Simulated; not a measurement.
**Preparing KSbO3 (R-3) as a host crystal**

Before any defect goes in: KSbO3 (R-3) at rest, and how it screens a charge.

Program: an electronic-structure code. Level of theory: plane-wave PAW DFT, LDA; relaxation of the host's cell and atoms; PAW set soft_1, in the first sound run; inputs show where later runs differ. Results are calculated unless marked as measured.

## (1) The structure

Symmetry: R-3, No. 148, trigonal system. Conventional cell: a = 5.398 Å, b = 5.398 Å, c = 18.267 Å, α = 90.00°, β = 90.00°, γ = 120.00°. Nearest to K lie 6 O at 2.59 to 2.87 Å. Sb has 6 O at 2.00 to 2.02 Å nearest. O has 2 Sb at 2.00 to 2.02 Å and 2 K at 2.59 to 2.87 Å nearest. Farther neighbours and most contacts between anions are not listed.

## (2) Host cell relaxation

Lattice and positions are set free, within the symmetry that the program keeps.

cell/input.yaml reads:

```yaml
crystal:
  lattice:
    - [2.698911, 1.558217, 6.0891139]
    - [-2.698911, 1.558217, 6.0891139]
    - [0.0, -3.1164339, 6.0891139]
  atoms:
    - { symbol: K, position: [0.64183221, 0.64183221, 0.64183221] }
    - { symbol: K, position: [0.35816779, 0.35816779, 0.35816779] }
    - { symbol: Sb, position: [0.16389154, 0.16389154, 0.16389154] }
    - { symbol: Sb, position: [0.83610846, 0.83610846, 0.83610846] }
    - { symbol: O, position: [0.44276345, 0.03703455, 0.8331317] }
    - { symbol: O, position: [0.55723655, 0.96296545, 0.1668683] }
    - { symbol: O, position: [0.03703455, 0.8331317, 0.44276345] }
    - { symbol: O, position: [0.96296545, 0.1668683, 0.55723655] }
    - { symbol: O, position: [0.8331317, 0.44276345, 0.03703455] }
    - { symbol: O, position: [0.1668683, 0.55723655, 0.96296545] }
basis:
  ecutwfc: 420
  xc_grid: 2
hamiltonian:
  xc: lda
  pseudopotentials: { kind: paw, paw: { folder: soft_1 }, xc_functional: pbe }
kpoints:
  mp_grid: { grid: [6, 6, 6] }
scf:
  occupations: { method: fixed }
  max_iter: 100
relax:
  f_tol: 0.005
  max_steps: 60
  cell: {}
output:
  forces: true
  stress: true
checkpoint:
  write: "../cell.run"
  compress: false
  write_wavefunctions: false
  write_every: 100000
```

Run with:

```bash
> dft run input.yaml --threads 4 --pin off --max-ram 15073MiB --backend cpu --events-out ev --progress --plain --runs-dir out
```

Numbers of over 12 decimals in the logs are rounded to 6 here.

Log:

```text
[... repeated set-up lines and file paths are left out, and long positions are rounded to six places ...]
Engine: dft, x86_64-unknown-linux-gnu
Pseudopotentials: kind: paw
Pseudopotential: K, paw, valence charge 9, recommended cutoff 420 eV (normal), soft_1/K.paw
Pseudopotential: Sb, paw, valence charge 15, recommended cutoff 420 eV (normal), soft_1/Sb.paw
Pseudopotential: O, paw, valence charge 6, recommended cutoff 420 eV (normal), soft_1/O.paw
Functional definition: SPW92
  exchange = slater_x
  correlation = pw_c
Crystal: 10 atoms, lattice volume = 153.646 Å³
Basis set: ecut = 420 eV, 2991 PW (Γ), exchange–correlation on 96×96×96 points (8 copies of the dense FFT grid, shifted against one another)
Bands: 52, of which v1, the nominal top of the filled ones, is band 42 counted from 1 (41 counted from 0)
Symmetry: 6 space group operations
Space group: R-3 (ITA 148), of the structure as read, at distance tolerance 5.4e-5 Å
k-points: 40 of 216
Non-local potential: K, projectors of the file, l = 0: 3, l = 1: 2, l = 2: 2
Non-local potential: Sb, projectors of the file, l = 0: 2, l = 1: 2, l = 2: 2, l = 3: 1
Non-local potential: O, projectors of the file, l = 0: 2, l = 1: 2, l = 2: 1
PAW form: soft (Blöchl's): semilocal exchange-correlation on the pseudo side does not see the compensation charge
PAW frozen core: K, regenerated for the run's functional, and the local potential with it (the file was generated under x = pbe(κ = 0.804, μ = 0.219515), c = pbe(β = 0.066725))
PAW frozen core: Sb, regenerated for the run's functional, and the local potential with it (the file was generated under x = pbe(κ = 0.804, μ = 0.219515), c = pbe(β = 0.066725))
PAW frozen core: O, regenerated for the run's functional, and the local potential with it (the file was generated under x = pbe(κ = 0.804, μ = 0.219515), c = pbe(β = 0.066725))
PAW one-centre angular grid: K, 110 points (default); XC on 64 Gauss nodes
PAW one-centre angular grid: Sb, 590 points (default); XC on 64 Gauss nodes
PAW one-centre angular grid: O, 110 points (default); XC on 64 Gauss nodes
Initial density: superposition of atomic densities (chi_scale 0.1, normalization cell, long waves kept (reshape's long-wave potential 0.14 eV rms))
Initial wavefunctions: pseudopotential atomic-orbital guess
Functional: x = slater, c = lda
SCF iter   1: F=—  HF=-19001.618088 eV  |F-HF|=—  |Δ(HF+E_count)|=         —  Δρ=6.19e-2  dr2=1.11e1  ethr=3.10e-3  ⟨swp⟩=5.0  Hψ=7908  notcnv=0  defer=242
preconditioner: auto → Resta (q_TF=auto, 2.467 Å⁻¹)  ε∞=3.1  [insulator: Δε(μ)=2.785 eV  Ē_g=18.660 eV  n_scr=34 (ndim 8)  ℏωp=26.8 eV  f_vac=0.053  ε∞_Penn≈3.1]
SCF iter   2: F=—  HF=-18998.315275 eV  |F-HF|=—  |Δ(HF+E_count)|=    3.30e0  Δρ=3.02e-2  dr2=2.45e0  ethr=3.10e-3  ⟨swp⟩=3.0  Hψ=4547  notcnv=0  defer=308
SCF iter   3: F=—  HF=-18997.384212 eV  |F-HF|=—  |Δ(HF+E_count)|=   9.31e-1  Δρ=6.29e-3  dr2=9.81e-2  ethr=2.92e-3  ⟨swp⟩=2.8  Hψ=5168  notcnv=0  defer=273
automatic band count: iteration 3 solves 51 bands in place of 52: the levels show a gap, and the empty bands left out lie too high to hold charge; the band table lists the bands solved (type scf.n_extra_bands for more)
SCF iter   4: F=—  HF=-18997.352137 eV  |F-HF|=—  |Δ(HF+E_count)|=   3.21e-2  Δρ=2.16e-3  dr2=8.47e-3  ethr=1.17e-4  ⟨swp⟩=3.0  Hψ=2930  notcnv=0  defer=279
SCF iter   5: F=—  HF=-18997.351494 eV  |F-HF|=—  |Δ(HF+E_count)|=   6.43e-4  Δρ=1.62e-3  dr2=3.07e-3  ethr=1.01e-5  ⟨swp⟩=3.0  Hψ=3351  notcnv=0  defer=240
automatic band count: iteration 5 solves 50 bands in place of 51: the levels show a gap, and the empty bands left out lie too high to hold charge; the band table lists the bands solved (type scf.n_extra_bands for more)
SCF iter   6: F=—  HF=-18997.350907 eV  |F-HF|=—  |Δ(HF+E_count)|=   5.87e-4  Δρ=2.09e-4  dr2=1.05e-4  ethr=3.66e-6  ⟨swp⟩=2.0  Hψ=3156  notcnv=0  defer=240
SCF iter   7: F=—  HF=-18997.350968 eV  |F-HF|=—  |Δ(HF+E_count)|=   6.15e-5  Δρ=6.61e-5  dr2=1.33e-5  ethr=1.25e-7  ⟨swp⟩=2.5  Hψ=3350  notcnv=0  defer=237
SCF iter   8: F=—  HF=-18997.351085 eV  |F-HF|=—  |Δ(HF+E_count)|=   1.17e-4  Δρ=1.27e-5  dr2=5.04e-7  ethr=1.59e-8  ⟨swp⟩=2.1  Hψ=2605  notcnv=0  defer=224
SCF iter   9: F=-18997.351086 eV  HF=-18997.351086 eV  |F-HF|=7.20e-9  |Δ(HF+E_count)|=   4.45e-7  Δρ=2.73e-6  dr2=1.62e-8  ethr=1.19e-10  ⟨swp⟩=4.8  Hψ=7235  notcnv=0
SCF 1 converged in 9 iterations: F = -18997.351086 eV  dr2 = 1.62e-8
  greatest PAW one-centre occupation: 0.999 electrons in one spin orbital (limit 2), on the Sb atom at site 3 (counted from 0), in its partial waves of l = 2
relax step   1: F+E_penalty+E_count = -18997.35108594 eV  Δ(F+E_penalty+E_count) = +0.000e0 eV  max|allowed force component| = 9.632e-2 eV/Å  Δτ_max = 0.0000 Å  P = -2.587 GPa  Ω = 153.646 Å³  (9 SCF iters, dr2 threshold 1.00e-7 eV, accepted)
[... the SCF cycles and remarks between the steps are left out from here to the last step ...]
relax step   2: F+E_penalty+E_count = -18997.39425987 eV  Δ(F+E_penalty+E_count) = -4.317e-2 eV  max|allowed force component| = 2.723e-1 eV/Å  Δτ_max = 0.0578 Å  P = +1.451 GPa  Ω = 144.187 Å³  energy of the carried Pulay correction = +2.592e-2 eV  (6 SCF iters, dr2 threshold 1.00e-6 eV, accepted)
relax step   3: F+E_penalty+E_count = -18997.41940160 eV  Δ(F+E_penalty+E_count) = -2.514e-2 eV  max|allowed force component| = 3.432e-2 eV/Å  Δτ_max = 0.0294 Å  P = -0.181 GPa  Ω = 148.240 Å³  energy of the carried Pulay correction = +1.462e-2 eV  (6 SCF iters, dr2 threshold 1.00e-6 eV, accepted)
relax step   4: F+E_penalty+E_count = -18997.42040597 eV  Δ(F+E_penalty+E_count) = -1.004e-3 eV  max|allowed force component| = 2.378e-2 eV/Å  Δτ_max = 0.0036 Å  P = -0.033 GPa  Ω = 148.016 Å³  energy of the carried Pulay correction = +1.523e-2 eV  (5 SCF iters, dr2 threshold 2.02e-7 eV, accepted)
relax step   5: F+E_penalty+E_count = -18997.42063880 eV  Δ(F+E_penalty+E_count) = -2.328e-4 eV  max|allowed force component| = 2.182e-2 eV/Å  Δτ_max = 0.0037 Å  P = -0.024 GPa  Ω = 147.940 Å³  energy of the carried Pulay correction = +1.544e-2 eV  (5 SCF iters, dr2 threshold 3.53e-8 eV, accepted)
relax step   6: F+E_penalty+E_count = -18997.42069378 eV  Δ(F+E_penalty+E_count) = -5.498e-5 eV  max|allowed force component| = 2.100e-3 eV/Å  Δτ_max = 0.0020 Å  P = +0.000 GPa  Ω = 147.936 Å³  energy of the carried Pulay correction = +1.545e-2 eV  (5 SCF iters, dr2 threshold 2.98e-8 eV, accepted)
relax step   7: F+E_penalty+E_count = -18997.40805321 eV  Δ(F+E_penalty+E_count) = +1.264e-2 eV  max|allowed force component| = 2.089e-3 eV/Å  Δτ_max = 0.0000 Å  P = -0.142 GPa  Ω = 147.936 Å³  stress off target by 1.77e-1 GPa  SCF on the basis re-selected at this cell (its energy is not comparable with the rows above)  (5 SCF iters)
relax step   8: F+E_penalty+E_count = -18997.40899349 eV  Δ(F+E_penalty+E_count) = -9.403e-4 eV  max|allowed force component| = 5.488e-4 eV/Å  Δτ_max = 0.0014 Å  P = -0.003 GPa  Ω = 147.656 Å³  energy of the carried Pulay correction = +7.895e-4 eV  (5 SCF iters, dr2 threshold 7.85e-8 eV, accepted)
iter 1 solved again at ethr=1.47e-8 eV; its pass at ethr=3.10e-3 eV (dr2=1.24e-5 eV) is discarded
SCF iter   1: F=—  HF=-18997.408240 eV  |F-HF|=—  |Δ(HF+E_count)|=         —  Δρ=1.33e-5  dr2=4.40e-8  ethr=1.47e-8  ⟨swp⟩=4.3  Hψ=14416  notcnv=0  defer=320
SCF iter   2: F=—  HF=-18997.408327 eV  |F-HF|=—  |Δ(HF+E_count)|=   8.70e-5  Δρ=6.52e-6  dr2=1.42e-8  ethr=5.23e-11  ⟨swp⟩=2.3  Hψ=3271  notcnv=0  defer=316
SCF iter   3: F=—  HF=-18997.408327 eV  |F-HF|=—  |Δ(HF+E_count)|=   6.07e-9  Δρ=1.55e-6  dr2=2.20e-9  ethr=1.69e-11  ⟨swp⟩=2.0  Hψ=2516  notcnv=0  defer=316
SCF iter   4: F=—  HF=-18997.408327 eV  |F-HF|=—  |Δ(HF+E_count)|=  2.91e-11  Δρ=3.42e-7  dr2=2.43e-10  ethr=2.62e-12  ⟨swp⟩=2.1  Hψ=3036  notcnv=0  defer=316
SCF iter   5: F=-18997.408327 eV  HF=-18997.408327 eV  |F-HF|=2.91e-11  |Δ(HF+E_count)|=  9.46e-11  Δρ=1.45e-7  dr2=4.54e-11  ethr=1.00e-12  ⟨swp⟩=4.9  Hψ=7072  notcnv=0
SCF 9 converged in 5 iterations: F = -18997.408327 eV  dr2 = 4.54e-11
relax step   9: F+E_penalty+E_count = -18997.40832661 eV  Δ(F+E_penalty+E_count) = +6.669e-4 eV  max|allowed force component| = 5.816e-4 eV/Å  Δτ_max = 0.0000 Å  P = -0.008 GPa  Ω = 147.656 Å³  stress off target by 1.26e-2 GPa  SCF on the basis re-selected at this cell (its energy is not comparable with the rows above)  (5 SCF iters)
basis re-selected at this cell: Δ(F+E_penalty+E_count) = +6.669e-4 eV, ΔP = -0.005 GPa vs the last step (what re-selecting the basis moved, of the pressure what is left beyond the Pulay correction that the steps carried, after the strain that the cell walked [...]
SCF converged after 5 iterations
Free energy (F): -18997.408327 eV
Harris-Foulkes:  -18997.408327 eV  (|F-HF|=2.91e-11)
Internal energy: -18997.408327 eV  (E = F + TS)
E sigma→0 (E₀):  -18997.408327 eV
Fermi energy:    5.572688 eV
--- Per-component energies (eV) ---
  E_band       = -587.502603
  E_kinetic    = 1854.570577
  E_local      = -7464.884651  (includes V_loc(G=0)·N_el)
  E_nonlocal   = 1155.350174
  E_hartree    = 2993.499295
  E_xc         = -885.730180
  E_vxc        = -1054.598199  (∫ρ·V_xc dr)
  E_paw        = -11198.953014  (= ΣΔE_a)
  E_vpaw       = -1064.943822  (= ΣTr[D̂ρ^β])
  E_aug_tail   = 0.004934  (compensation charges beyond the density's cutoff)
  E_ewald      = -5453.479614
  E_core_change = 2.214151  (= ΣΔE_core)
  E_smearing   = -0.000000  (= −TS)
  E_closure    = -0.000000  (closes the sum)
  Σ components = -18997.408327   (vs F -18997.408327, Δ=0.00e0)
--- Forces (eV/Å), atoms counted from 1 ---
  atom   1  K     -0.00000000     0.00000000     0.00003447
  atom   2  K      0.00000000    -0.00000000    -0.00003447
  atom   3  Sb    -0.00000000     0.00000000     0.00007354
  atom   4  Sb     0.00000000    -0.00000000    -0.00007354
  atom   5  O     -0.00003142     0.00012429    -0.00058160
  atom   6  O      0.00003142    -0.00012429     0.00058160
  atom   7  O      0.00012334    -0.00003493    -0.00058160
  atom   8  O     -0.00012334     0.00003493     0.00058160
  atom   9  O     -0.00009192    -0.00008935    -0.00058160
  atom  10  O      0.00009192     0.00008935     0.00058160
  max |Σ_I F_I| component: 1.15e-18 eV/Å
--- Stress (GPa, compression-positive) ---
       -0.005479      -0.000000      -0.000000
        0.000000      -0.005479      -0.000000
       -0.000000      -0.000000      -0.012626
  P = ⅓ Tr σ = -0.0079 GPa (-0.079 kbar)
--- Relaxed structure (7 steps of the walk, 7 accepted, 2 SCFs on fresh bases) ---
  F+E_penalty+E_count = -18997.40832661 eV   max|allowed force component| = 5.816e-4 eV/Å   (the final SCF, on the basis selected at the relaxed cell)
  cell:  # Å, volume = 147.6563 Å³
    - [2.680292, 1.547467, 5.933313]
    - [-2.680292, 1.547467, 5.933313]
    - [5.6216150331966295e-19, -3.094934, 5.933313]
  atoms:
    - { symbol: K, position: [0.641979, 0.641979, 0.641979] }
    - { symbol: K, position: [0.358021, 0.358021, 0.358021] }
    - { symbol: Sb, position: [0.163440, 0.163440, 0.163440] }
    - { symbol: Sb, position: [0.836560, 0.836560, 0.836560] }
    - { symbol: O, position: [0.441954, 0.036119, 0.830016] }
    - { symbol: O, position: [0.558046, 0.963881, 0.169984] }
    - { symbol: O, position: [0.036119, 0.830016, 0.441954] }
    - { symbol: O, position: [0.963881, 0.169984, 0.558046] }
    - { symbol: O, position: [0.830016, 0.441954, 0.036119] }
    - { symbol: O, position: [0.169984, 0.558046, 0.963881] }
```

Wall time 27 s (4 threads of Intel Xeon Platinum 8488C (Sapphire Rapids), shared host); peak memory 0.69 GiB.

Step by step:

```csv
step,energy less that of the first step (eV),largest force component (eV/Å),pressure (GPa),volume (Å³)
1,0.0000,0.0963,-2.59,153.65
2,-0.0432,0.2723,1.45,144.19
3,-0.0683,0.0343,-0.18,148.24
4,-0.0693,0.0238,-0.03,148.02
5,-0.0696,0.0218,-0.02,147.94
6,-0.0696,0.0021,0.00,147.94
7,-0.0570,0.0021,-0.14,147.94
8,-0.0579,0.0005,0.00,147.66
9*,-0.0572,0.0006,-0.01,147.66
```

Relaxation steps marked * repeat the geometry before them on a plane-wave basis chosen anew for their cell, so energy and pressure can jump there. The log counts 2 steps on a newly chosen plane-wave basis, not all of them marked here; energy and pressure can jump at such steps.

The run keeps the 6 symmetry operations that it works with, so distortions that break them were not tested.

```csv
"conventional cell, symmetrised",before,after,change
a (Å),5.398,5.361,-0.7 %
b (Å),5.398,5.361,-0.7 %
c (Å),18.267,17.800,-2.6 %
volume (Å³/atom),15.36,14.77,-3.9 %
```

The atoms that moved most (Å, as changes of fractional coordinates times the final cell):

```csv
atom,dx,dy,dz,length
O5,0.000,0.007,-0.029,0.030
O10,0.006,0.003,0.029,0.030
O9,-0.006,-0.003,-0.029,0.030
O7,0.006,-0.004,-0.029,0.030
O8,-0.006,0.004,0.029,0.030
O6,0.000,-0.007,0.029,0.030
Sb4,0.000,0.000,0.008,0.008
Sb3,0.000,0.000,-0.008,0.008
```

This step gave:

```
pressure : -0.007861 GPa
```

The relaxation ends with a largest force component of 5.8e-4 eV/Å and a pressure of -0.01 GPa.

[end of part 1 of 3]

[Logs are printed without paths, hosts, clocks, repeated set-up lines and the standing remarks that a program may print on its own settings, such as how far it seeks lower states.]

[Hosts, paths, dates, database ids (printed as entryN), source tags and the programs' standing remarks are cut or masked in the printed files.]

[Runs of the host that timed out are not shown.]

[For some hosts the program warned that the k-mesh of the response run may be too coarse for force constants and the static dielectric constant; such warnings are not always shown.]
